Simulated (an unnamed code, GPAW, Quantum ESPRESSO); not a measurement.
# The (210) face of bcc Be (24-atom slab): surface electronic structure, part 5 of 7

Wanted: the bands by layer, the work function or ionisation potential, and valence spectra of the (210) face of bcc Be (24-atom slab).

unnamed code, Quantum ESPRESSO 7.5 and GPAW 26.7.0; DFT, LDA, plane-wave PAW, default files, scalar-relativistic (the session's first sound run).

So far, work function, upper face (eV): step 3 (relaxing the atoms, LDA) 4.78; step 4 (bands by layer, LDA) 4.75; step 6 (Quantum ESPRESSO: planar potential) 4.75.

This is not the structure that Be takes at ambient pressure and room temperature (hexagonal, No. 194); it is a model or a phase of other conditions.

## (8) Quantum ESPRESSO: bands

Level of this step: DFT, LDA, plane waves, ultrasoft GBRV pseudopotentials, scalar-relativistic (Quantum ESPRESSO).

The bands are solved at chosen points on the fixed potential, and their plane-wave coefficients give each state's share by layer.

The input, bands.in:

```
&control
  calculation = 'bands'
  prefix = 'pes'
  outdir = './tmp'
  pseudo_dir = './pp'
  verbosity = 'high'
/
&system
  ibrav = 0
  nat = 24
  ntyp = 1
  ecutwfc = 40.0
  ecutrho = 200.0
  occupations = 'smearing'
  nbnd = 66
  smearing = 'fd'
  degauss = 0.00367
/
&electrons
  conv_thr = 1.4e-07
  mixing_beta = 0.3
  electron_maxstep = 120
  mixing_mode = 'local-TF'
  diago_full_acc = .true.
/
ATOMIC_SPECIES
Be 9.0122 be_lda_v1.4.uspp.F.UPF
CELL_PARAMETERS angstrom
 2.506241903 0.000000000 0.000000000
 0.000000000 5.604127262 0.000000000
 0.000000000 0.000000000 26.889492703
ATOMIC_POSITIONS crystal
Be 1.000000000 0.701061451 0.731401857
Be 0.500000000 0.405058928 0.718306523
Be 1.000000000 0.096748290 0.697191126
Be 0.500000000 0.804581690 0.673538950
Be 1.000000000 0.505211687 0.654112966
Be 0.500000000 0.205644797 0.634041251
Be 1.000000000 0.912502300 0.613349432
Be 0.500000000 0.616666667 0.593785974
Be 1.000000000 0.316666667 0.572944647
Be 0.500000000 0.016666667 0.552103319
Be 1.000000000 0.716666667 0.531261991
Be 0.500000000 0.416666667 0.510420664
Be 1.000000000 0.116666667 0.489579336
Be 0.500000000 0.816666667 0.468738009
Be 1.000000000 0.516666667 0.447896681
Be 0.500000000 0.216666667 0.427055353
Be 1.000000000 0.916666667 0.406214026
Be 0.500000000 0.620831034 0.386650568
Be 1.000000000 0.327688537 0.365958749
Be 0.500000000 0.028121647 0.345887034
Be 1.000000000 0.728751644 0.326461050
Be 0.500000000 0.436585044 0.302808874
Be 1.000000000 0.128274406 0.281693477
Be 0.500000000 0.832271883 0.268598143
K_POINTS crystal
36
 0.50000000 0.00000000 0.00000000 1
 0.45833333 0.00000000 0.00000000 1
 0.41666667 0.00000000 0.00000000 1
 0.37500000 0.00000000 0.00000000 1
 0.33333333 0.00000000 0.00000000 1
 0.29166667 0.00000000 0.00000000 1
 ! [... 28 more points ...]
 0.50000000 0.16666667 0.00000000 1
 0.50000000 0.08333333 0.00000000 1
```

Command:

```sh
$ OMP_NUM_THREADS=1 mpirun -n 4 pw.x -nk 4 -in bands.in > bands.out
```

What it wrote:

```text
[banner, memory and clock lines left out]
Program PWSCF v.7.5 starts

          URL

     Atomic positions and unit cell read from directory:
     ./tmp/pes.save/

     Message from routine setup:
     using ibrav=0 with symmetry is DISCOURAGED, use correct ibrav instead

     G-vector sticks info

     bravais-lattice index     =            0
     lattice parameter (alat)  =       4.7361  a.u.
     unit-cell volume          =    2548.6499 (a.u.)^3
     number of atoms/cell      =           24
     number of atomic types    =            1
     number of electrons       =        96.00
     number of Kohn-Sham states=           66
     kinetic-energy cutoff     =      40.0000  Ry
     charge density cutoff     =     200.0000  Ry
     Exchange-correlation=  SLA  PZ   NOGX NOGC
                           (   1   1   0   0   0   0   0)

     celldm(1)=   4.736111  celldm(2)=   0.000000  celldm(3)=   0.000000
     celldm(4)=   0.000000  celldm(5)=   0.000000  celldm(6)=   0.000000

     crystal axes: (cart. coord. in units of alat)
               a(1) = (   1.000000   0.000000   0.000000 )
               a(2) = (   0.000000   2.236068   0.000000 )
               a(3) = (   0.000000   0.000000  10.729009 )

     reciprocal axes: (cart. coord. in units 2 pi/alat)
               b(1) = (  1.000000  0.000000  0.000000 )
               b(2) = (  0.000000  0.447214  0.000000 )
               b(3) = (  0.000000  0.000000  0.093205 )

     PseudoPot. # 1 for Be read from file:
     ./pp/be_lda_v1.4.uspp.F.UPF
     Pseudo is Ultrasoft, Zval =  4.0
     Generated by new atomic code, or converted to UPF format
     Using radial grid of  769 points,  6 beta functions with:
                l(1) =   0
                l(2) =   0
                l(3) =   0
                l(4) =   1
                l(5) =   1
                l(6) =   2
     Q(r) pseudized with 10 coefficients,  rinner =    1.000   1.000   1.000
                                                       1.000   1.000

     atomic species   valence    mass     pseudopotential
     Be                4.00     9.01220     Be( 1.00)

      2 Sym. Ops. (no inversion) found

                                    s                        frac. trans.

      isym =  1     identity

 cryst.   s( 1) = (     1          0          0      )
                  (     0          1          0      )
                  (     0          0          1      )

 cart.    s( 1) = (  1.0000000  0.0000000  0.0000000 )
                  (  0.0000000  1.0000000  0.0000000 )
                  (  0.0000000  0.0000000  1.0000000 )

      isym =  2     inv. 180 deg rotation - cart. axis [1,0,0]

 cryst.   s( 2) = (    -1          0          0      )
                  (     0          1          0      )
                  (     0          0          1      )

 cart.    s( 2) = ( -1.0000000  0.0000000  0.0000000 )
                  (  0.0000000  1.0000000  0.0000000 )
                  (  0.0000000  0.0000000  1.0000000 )

   Cartesian axes

     site n.     atom                  positions (alat units)
         1        Be     tau(   1) = (   1.0000000   1.5676211   7.8472173  )
         2        Be     tau(   2) = (   0.5000000   0.9057393   7.7067174  )
         3        Be     tau(   3) = (   1.0000000   0.2163358   7.4801701  )
         4        Be     tau(   4) = (   0.5000000   1.7990994   7.2264057  )
         5        Be     tau(   5) = (   1.0000000   1.1296877   7.0179841  )
         6        Be     tau(   6) = (   0.5000000   0.4598357   6.8026345  )
         7        Be     tau(   7) = (   1.0000000   2.0404172   6.5806318  )
         8        Be     tau(   8) = (   0.5000000   1.3789086   6.3707352  )
         9        Be     tau(   9) = (   1.0000000   0.7080882   6.1471285  )
        10        Be     tau(  10) = (   0.5000000   0.0372678   5.9235216  )
        11        Be     tau(  11) = (   1.0000000   1.6025154   5.6999148  )
        12        Be     tau(  12) = (   0.5000000   0.9316950   5.4763081  )
        13        Be     tau(  13) = (   1.0000000   0.2608746   5.2527013  )
        14        Be     tau(  14) = (   0.5000000   1.8261222   5.0290945  )
        15        Be     tau(  15) = (   1.0000000   1.1553018   4.8054877  )
        16        Be     tau(  16) = (   0.5000000   0.4844814   4.5818809  )
[...]
Crystallographic axes

     site n.     atom                  positions (cryst. coord.)
[...]
17        Be     tau(  17) = (  1.0000000  0.9166667  0.4062140  )
        18        Be     tau(  18) = (  0.5000000  0.6208310  0.3866506  )
        19        Be     tau(  19) = (  1.0000000  0.3276885  0.3659587  )
        20        Be     tau(  20) = (  0.5000000  0.0281216  0.3458870  )
        21        Be     tau(  21) = (  1.0000000  0.7287516  0.3264610  )
        22        Be     tau(  22) = (  0.5000000  0.4365850  0.3028089  )
        23        Be     tau(  23) = (  1.0000000  0.1282744  0.2816935  )
        24        Be     tau(  24) = (  0.5000000  0.8322719  0.2685981  )

     number of k points=    36  Fermi-Dirac smearing, width (Ry)=  0.0037
                       cart. coord. in units 2pi/alat
        k(    1) = (   0.5000000   0.0000000   0.0000000), wk =   0.0555556
        k(    2) = (   0.4583333   0.0000000   0.0000000), wk =   0.0555556
        k(    3) = (   0.4166667   0.0000000   0.0000000), wk =   0.0555556
        k(    4) = (   0.3750000   0.0000000   0.0000000), wk =   0.0555556
        k(    5) = (   0.3333333   0.0000000   0.0000000), wk =   0.0555556
        k(    6) = (   0.2916667   0.0000000   0.0000000), wk =   0.0555556
        k(    7) = (   0.2500000   0.0000000   0.0000000), wk =   0.0555556
        k(    8) = (   0.2083333   0.0000000   0.0000000), wk =   0.0555556
        k(    9) = (   0.1666667   0.0000000   0.0000000), wk =   0.0555556
        k(   10) = (   0.1250000   0.0000000   0.0000000), wk =   0.0555556
        k(   11) = (   0.0833333   0.0000000   0.0000000), wk =   0.0555556
        k(   12) = (   0.0416667   0.0000000   0.0000000), wk =   0.0555556
        k(   13) = (   0.0000000   0.0000000   0.0000000), wk =   0.0555556
        k(   14) = (   0.0000000   0.0372678   0.0000000), wk =   0.0555556
        k(   15) = (   0.0000000   0.0745356   0.0000000), wk =   0.0555556
        k(   16) = (   0.0000000   0.1118034   0.0000000), wk =   0.0555556
[...]
cryst. coord.
[...]
k(   29) = (   0.4166667   0.5000000   0.0000000), wk =   0.0555556
        k(   30) = (   0.4583333   0.5000000   0.0000000), wk =   0.0555556
        k(   31) = (   0.5000000   0.5000000   0.0000000), wk =   0.0555556
        k(   32) = (   0.5000000   0.4166667   0.0000000), wk =   0.0555556
        k(   33) = (   0.5000000   0.3333333   0.0000000), wk =   0.0555556
        k(   34) = (   0.5000000   0.2500000   0.0000000), wk =   0.0555556
        k(   35) = (   0.5000000   0.1666667   0.0000000), wk =   0.0555556
        k(   36) = (   0.5000000   0.0833333   0.0000000), wk =   0.0555556

     Dense  grid:   121823 G-vectors     FFT dimensions: (  24,  48, 240)

     Smooth grid:    87309 G-vectors     FFT dimensions: (  20,  45, 216)

     The potential is recalculated from file :
     ./tmp/pes.save/charge-density

     negative rho (up, down):  1.846E-04 0.000E+00
     Starting wfcs are  120 randomized atomic wfcs

     Band Structure Calculation
     Davidson diagonalization with overlap

     Computing kpt #:     1  of     9 on this pool

     Computing kpt #:     2  of     9 on this pool

     Computing kpt #:     3  of     9 on this pool

     Computing kpt #:     4  of     9 on this pool

     Computing kpt #:     5  of     9 on this pool

     Computing kpt #:     6  of     9 on this pool

     Computing kpt #:     7  of     9 on this pool

     Computing kpt #:     8  of     9 on this pool

     Computing kpt #:     9  of     9 on this pool

     ethr =  1.46E-10,  avg # of iterations = 53.3

     End of band structure calculation

          k = 0.5000 0.0000 0.0000 ( 10938 PWs)   bands (ev):

   -96.7698 -96.7698 -96.7417 -96.7417 -96.7003 -96.7002 -96.6948 -96.6947
   -96.5749 -96.5749 -96.5528 -96.5527 -96.4029 -96.4028 -96.3828 -96.3827
   -96.3806 -96.3805 -96.3693 -96.3692 -96.0269 -96.0268 -96.0228 -96.0227
    -5.1409  -5.1409  -4.6239  -4.6239  -3.8651  -3.8651  -2.9637  -2.9637
    -2.7538  -2.7538  -2.4156  -2.4156  -2.0521  -2.0521  -1.8410  -1.8410
    -1.4275  -1.4275  -0.8450  -0.8449  -0.6377  -0.6376   0.0417   0.0418
     3.0401   3.0401   3.3110   3.3111   3.5110   3.5110   3.6444   3.6444
     4.0755   4.0755   4.2154   4.2154   5.1841   5.1841   5.4864   5.4864
     5.9959   5.9959

          k = 0.4583 0.0000 0.0000 ( 10922 PWs)   bands (ev):

   -96.7708 -96.7690 -96.7425 -96.7409 -96.7004 -96.7003 -96.6947 -96.6946
   -96.5750 -96.5749 -96.5527 -96.5527 -96.4030 -96.4028 -96.3829 -96.3828
   -96.3807 -96.3806 -96.3692 -96.3691 -96.0269 -96.0268 -96.0228 -96.0227
    -5.8487  -5.3193  -4.5406  -4.3686  -3.8663  -3.6019  -3.1322  -2.9436
    -2.9317  -2.6097  -2.5656  -2.4862  -2.3175  -1.9924  -1.9510  -1.6494
    -1.4552  -1.3714  -0.9100  -0.7209  -0.5619  -0.4794   0.0481   0.1276
     3.0371   3.0478   3.1383   3.2983   3.4105   3.4129   3.6711   3.7629
     3.8765   4.1145   4.4945   4.5649   4.9946   5.0728   5.4801   5.7109
     6.0052   6.2516

          k = 0.4167 0.0000 0.0000 ( 10894 PWs)   bands (ev):

[...]
6.1300   6.5626

          k = 0.3750 0.0000 0.0000 ( 10892 PWs)   bands (ev):

[...]
6.4364   6.7122

          k = 0.3333 0.0000 0.0000 ( 10896 PWs)   bands (ev):

[...]
7.0731   7.1696

          k = 0.2917 0.0000 0.0000 ( 10876 PWs)   bands (ev):

[...]
7.4644   7.7091

          k = 0.2500 0.0000 0.0000 ( 10876 PWs)   bands (ev):

[...]
7.4812   7.7371

          k = 0.2083 0.0000 0.0000 ( 10883 PWs)   bands (ev):

[...]
7.5471   7.6182

          k = 0.1667 0.0000 0.0000 ( 10891 PWs)   bands (ev):

[...]
7.3825   7.4772

          k = 0.1250 0.0000 0.0000 ( 10919 PWs)   bands (ev):

[...]
7.3471   7.4571

          k = 0.0833 0.0000 0.0000 ( 10899 PWs)   bands (ev):

[...]
7.3281   7.5854

          k = 0.0417 0.0000 0.0000 ( 10901 PWs)   bands (ev):

[...]
7.3388   7.8733

          k = 0.0000 0.0000 0.0000 ( 10947 PWs)   bands (ev):

[...]
7.3403   7.9795

          k = 0.0000 0.0373 0.0000 ( 10913 PWs)   bands (ev):

[...]
7.4080   8.0011

          k = 0.0000 0.0745 0.0000 ( 10893 PWs)   bands (ev):

[...]
7.6695   8.0341

          k = 0.0000 0.1118 0.0000 ( 10897 PWs)   bands (ev):

[...]
k = 0.4167 0.2236 0.0000 ( 10918 PWs)   bands (ev):

[...]
5.9375   6.0214

          k = 0.4583 0.2236 0.0000 ( 10930 PWs)   bands (ev):

[...]
5.7547   6.0019

          k = 0.5000 0.2236 0.0000 ( 10916 PWs)   bands (ev):

[...]
5.8353   5.8353

          k = 0.5000 0.1863 0.0000 ( 10902 PWs)   bands (ev):

[...]
5.8289   5.8289

          k = 0.5000 0.1491 0.0000 ( 10892 PWs)   bands (ev):

[...]
5.8957   5.8957

          k = 0.5000 0.1118 0.0000 ( 10900 PWs)   bands (ev):

[...]
5.8102   5.8102

          k = 0.5000 0.0745 0.0000 ( 10914 PWs)   bands (ev):

[...]
5.7889   5.7889

          k = 0.5000 0.0373 0.0000 ( 10928 PWs)   bands (ev):

   -96.7698 -96.7698 -96.7417 -96.7416 -96.7002 -96.7002 -96.6947 -96.6947
   -96.5749 -96.5749 -96.5527 -96.5527 -96.4029 -96.4028 -96.3828 -96.3827
   -96.3806 -96.3805 -96.3692 -96.3692 -96.0269 -96.0268 -96.0228 -96.0227
    -5.1191  -5.1191  -4.6033  -4.6033  -3.8470  -3.8470  -2.9639  -2.9639
    -2.8548  -2.8548  -2.5171  -2.5171  -2.0665  -2.0665  -1.9310  -1.9310
    -1.3368  -1.3368  -0.8658  -0.8658  -0.5061  -0.5060   0.1602   0.1603
     3.0502   3.0502   3.2970   3.2971   3.5515   3.5515   3.6207   3.6208
     4.0643   4.0643   4.3753   4.3753   5.1521   5.1521   5.5361   5.5361
     5.9322   5.9322

     XML data file, pseudopotentials, collected wavefunctions

```

A(k,E), total over k along the path and E. Zero: Fermi level.

Ten even steps from '0' (0.39 eV⁻¹) to '9' (7.53 eV⁻¹), each cell a mean:
```
4333323233554323210014322322665656654
4444332234433332334432334324657677544
3444443343322332221124444565575554443
7654433432111133233334576654467766667
9876433112111112311111235544568878899
5664320031100001233333333443434344555
0013211220011111011111123344433100000
0000222210000001100001110011221300000
0000123411111111122222231012200030000
0001224321100001211111225322212213100
1233334222222222222222235533211133321
3343232222222221122223334652210012333
6654331111122112323322344864323333456
4433642111111122233333334364433334454
7666423321111221122223431136433334457
7665331233322122333343201224533334677
7765423212223322222210122013765677887
2475343233221232321122210121377777532
3324533422223223222210002212268775433
2311453234332343100000221021338644322
4101135432233331012222101213241233444
2100111454333311211000122022310000112
```
Columns: k along the path (Å⁻¹) from 0 to 3.63 (not evenly spaced); rows upwards: E (eV) from -7.7 to 3.7.

Peaks of A(k,E) at the labelled points: for each region the eleven nearest the zero at most, each over 6 % of that point's highest, and the highest may be left out; weight and spread sum the levels within three half widths or 0.3 eV, so near peaks share levels. Peaks of the spectral function, the first 40 of 131 rows:

```tsv
point	weight on	E (eV)	A (1/eV)	weight near the peak	rms spread of levels (eV)
X	total	-5.96	3.912	2	0
X	total	-4.9	6.289	6	0.226
X	total	-4.52	5.832	10	0.419
X	total	-4.1	6.507	8	0.357
X	total	-3.54	5.011	6	0.409
X	total	-2.86	5.823	4	0.104
X	total	-2.06	3.854	2	0
X	total	1.44	8.234	10	0.346
X	total	2.02	6.959	6	0.243
X	total	3.12	4.829	4	0.151
X	total	3.36	4.906	6	0.335
X	top	-6.72	0.524	0.342	0.213
X	top	-5.96	0.851	0.465	0
X	top	-5.06	1.058	0.802	0.233
X	top	-4.12	1.109	1.144	0.332
X	top	-3.52	0.837	1.191	0.408
X	top	-2.8	2.012	1.454	0.103
X	top	-2.06	1.538	0.846	0
X	top	1.28	1.338	1.044	0.159
X	top	2.04	1.529	1.011	0.144
X	top	3.36	1.551	1.973	0.333
X	middle	-6.74	1.273	1.892	0.232
X	middle	-5.96	1.26	0.607	0
X	middle	-4.88	3.215	2.715	0.195
X	middle	-3.98	2.666	3.172	0.352
X	middle	-3.56	2.101	2.537	0.25
X	middle	-2.94	0.877	1.369	0.315
X	middle	-2.08	0.333	0.111	0
X	middle	0.98	2.944	3.86	0.249
X	middle	1.46	3.6	4.525	0.343
X	middle	2	2.337	3.119	0.277
X	middle	3.08	1.058	0.694	0.137
Γ	total	-4.56	3.647	3	0.22
Γ	total	-3.74	2.061	1	0
Γ	total	-2.96	2.151	2	0.246
Γ	total	-2.46	2.313	3	0.382
Γ	total	-2.02	2.328	3	0.365
Γ	total	-1.58	2.142	2	0.226
Γ	total	-0.74	1.858	1	0
Γ	total	0.54	1.835	1	0
```

Levels are drawn here with a half width of 0.2 eV, so heights of A(k,E) don't compare between steps with other widths.

[end of part 5 of 7]

[Logs are printed without paths, hosts, clocks, repeated set-up lines and the standing remarks that a program may print on its own settings, such as how far it seeks lower states.]

[Hosts, paths, dates, database ids (printed as entryN), source tags and the programs' standing remarks are cut or masked in the printed files.]

[Maps of the electrostatic potential energy from the unnamed code leave out the sawtooth potential of an applied field or a dipole correction, so their vacuum need not be flat; work functions include it.]
